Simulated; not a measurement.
# Fe in P-1, not its usual structure: parallel and opposed starts, part 2 of 2

A self-consistent run ends on one state, which hangs on the start. Several orders of Fe in P-1, not its usual structure are therefore started and their energies compared.

Plane-wave spin-polarised DFT; first run at PBEsol; each input names its own settings.

So far, largest site moment (μB): step 2 (run 1 (ferro ++)) 2.52; step 3 (order 2, typed as antiferro q=(1/2,1/2,1/2) +−+−) 1.96; step 4 (start 3: antiferro +−) 2.04; step 5 (order 4, typed as antiferro q=(0,1/2,1/2) +−−+) 2.03; step 6 (start 5: antiferro q=(0,0,1/2) +−+−) 2.20.

This is not the structure that Fe takes at ambient pressure and room temperature (bcc); it is a model or a phase of other conditions.

## Step 7: Start 6: antiferro q=(0,0,1/2) +−−+

Level of this step: PBEsol; plane-wave spin-polarised DFT, collinear, default PAW files, self-consistent single point.

This order needs a doubled cell of 4 atoms.

File input.yaml:

```yaml
crystal:
  lattice:
    - [2.4153734936, 0.0, 0.0]
    - [1.2012560615, 2.3586740141, 0.0]
    - [0.0145153998, -0.0003219066, 8.5461735086]
  atoms:
    - { symbol: Fe, position: [0.86300463, 0.77051534, 0.37500045], spin: 2.8 }
    - { symbol: Fe, position: [0.86300463, 0.77051534, 0.87500045], spin: -2.8 }
    - { symbol: Fe, position: [0.13699537, 0.22948466, 0.124999545], spin: -2.8 }
    - { symbol: Fe, position: [0.13699537, 0.22948466, 0.624999545], spin: 2.8 }
magnetization:
  spin_polarized: true
kpoints:
  mp_grid: { grid: [16, 14, 4] }
hamiltonian:
  xc: pbesol
scf:
  occupations: { method: fermi_dirac, width: 0.1 }
  lower_state_search: "off"
checkpoint:
  write: ground.run
  compress: false
  write_wavefunctions: false
  write_every: 100000
```

On the command line:

```sh
$ dft run input.yaml --threads 4 --pin off --max-ram 8192MiB --backend cpu --events-out ev --progress --plain --runs-dir out
```

Numbers of over 12 decimals in the logs are rounded to 6 here.

Output:

```text
[...]
Crystal: 4 atoms, lattice volume = 48.688 Å³
Basis set: ecut = 420 eV, 945 PW (Γ)
Bands: 46, of which v1, the nominal top of the filled ones, is band 32 counted from 1 (31 counted from 0)
Symmetry: 2 space group operations
[...]
k-points: 452 of 896
[...]
Starting moments: Σ|m| = 11.2 μB on 4 of 4 sites
[...]
Absolute magnetization: 9.1284 μB (∫|ρ↑−ρ↓|, with the PAW one-centre terms)
[...]
Per-site moments (μB) at R_I (Å): [(2.202934, 0.99634156611), (-2.202934, 0.99634156611), (-2.202934, 0.99634156611), (2.202934, 0.99634156611)]
Free energy (F): -17794.429754 eV
[...]
Internal energy: -17794.237895 eV  (E = F + TS)
E sigma→0 (E₀):  -17794.333825 eV
Entropy (-TS):   -0.191858 eV (-47.965 meV/atom)
Fermi energy:    17.135334 eV
[...]
[key lines of the parts left out:]
SCF converged after 15 iterations
Magnetization: 0.0000 μB (32.0000 up, 32.0000 down)
```

Run time: 22 s. Hardware: 4 threads of Arm Neoverse V1, shared host; peak memory 1.2 GiB; 85 s of CPU time.

The run ends antiferromagnetic, with moments up to 2.20 μB, 22.5 meV an atom above the first run in free energy.

## Step 8: The states side by side

Lowest of the starts tried; no proof of the ground state. Ranking, by row:

```
                   typed order        final state  order kept  energy over the lowest (meV an atom)  energy (meV a magnetic atom)  largest moment (μB)  net moment (μB a cell)  atoms
                      ferro ++      ferromagnetic         yes                                     0                             0                2.522                   5.029      2
    antiferro q=(0,0,1/2) +--+  antiferromagnetic         yes                                 22.45                         22.45                2.203                       0      4
    antiferro q=(0,0,1/2) +-+-  antiferromagnetic         yes                                 22.46                         22.46                2.203                       0      4
  antiferro q=(0,1/2,1/2) +--+  antiferromagnetic         yes                                 52.51                         52.51                2.034                       0      4
                  antiferro +-  antiferromagnetic         yes                                 71.28                         71.28                2.039                       0      2
antiferro q=(1/2,1/2,1/2) +-+-  antiferromagnetic         yes                                   111                           111                1.958                       0      4
```

## Step 9: Against a Heisenberg model

Couplings from a run on the lowest state (constrained moments), the nearest shells, then any above a tenth of the largest J:

```
 pair  distance (Å)  mean J (meV)  range within the shell (meV)
Fe–Fe          2.42          23.6                             0
Fe–Fe          2.49          7.19                             0
Fe–Fe          2.65          8.28                          0.30
Fe–Fe          2.68          11.5                          0.35
Fe–Fe          2.69          11.2                             0
Fe–Fe          3.46          2.37                         0.074
Fe–Fe          3.47          1.95                         0.065
Fe–Fe          4.05        0.0799                             0
Fe–Fe          4.27         -6.33                             0
Fe–Fe          4.38         -3.19                         0.043
Fe–Fe          4.39         -3.05                         0.044
Fe–Fe          4.71         -4.11                          0.21
Fe–Fe          4.83         -6.55                             0
Fe–Fe          7.25          3.15                             0
```

With E = −Σ J e·e over ordered pairs, summed pair by pair out to 8.31 Å, the orders cost (meV a magnetic atom):

```
                   typed order  self-consistent  from the couplings
                      ferro ++              0.0                 0.0
    antiferro q=(0,0,1/2) +--+             22.5                 7.6
    antiferro q=(0,0,1/2) +-+-             22.5                 7.7
  antiferro q=(0,1/2,1/2) +--+             52.5                70.7
                  antiferro +-             71.3                80.5
antiferro q=(1/2,1/2,1/2) +-+-            111.0               141.2
```

## Step 10: Outcome

```json
{
 "lowest state found": "ferromagnetic (typed ferro ++)",
 "largest site moment in that state": "2.52 μB",
 "net moment a cell in that state": "5.03 μB",
 "next state": "antiferromagnetic, 22.5 meV a magnetic atom higher"
}
```

**Reading.** Of the runs that finished, the ferromagnetic state from the start «ferro ++» lies lowest, with moments up to 2.52 μB, 22 meV a magnetic atom below the next, an antiferromagnetic state. A coupling run on the lowest state with moments reads a negative rotation (-28 meV a cell at q = (0.00, 0.00, 0.25) of its cell, a point of a coarse mesh), so another order, collinear or not, may lie lower; for orders in the ranking the self-consistent energies outweigh this reading. The couplings rank the orders as the self-consistent runs do; the largest miss is 30.3 meV, on an order at 111 meV. These are free energies at a smearing of 0.1 eV; extrapolated to zero width the step to the next state is 27.7 meV a magnetic atom.

To bear in mind: The k meshes of the cells are not all equivalent, which blurs small differences. Only free energies at a smearing of 0.1 eV are compared; with states at the Fermi level the differences shift at zero width. Only 6 distinct end states were reached, which is no proof of the ground state: further patterns and wavevectors are not in the ranking. The cell is a computed entry of a database, at its computed volume; whether it is the phase that this substance takes at low temperature was not checked, so the results belong to this structure alone. The program's own search for lower states was off in the run that this rests on.

[Logs and program files are shortened in this print: banners, set-up blocks, solver, clock and traceback lines can be left out without a mark of their own.]

[Logs are printed without paths, hosts, clocks, repeated set-up lines and the standing remarks that a program may print on its own settings, such as how far it seeks lower states.]

[Hosts, paths, dates, database ids (printed as entryN), source tags and the programs' standing remarks are cut or masked in the printed files.]

[Where a cell is said to come from a database of computed structures, the database is the Materials Project.]
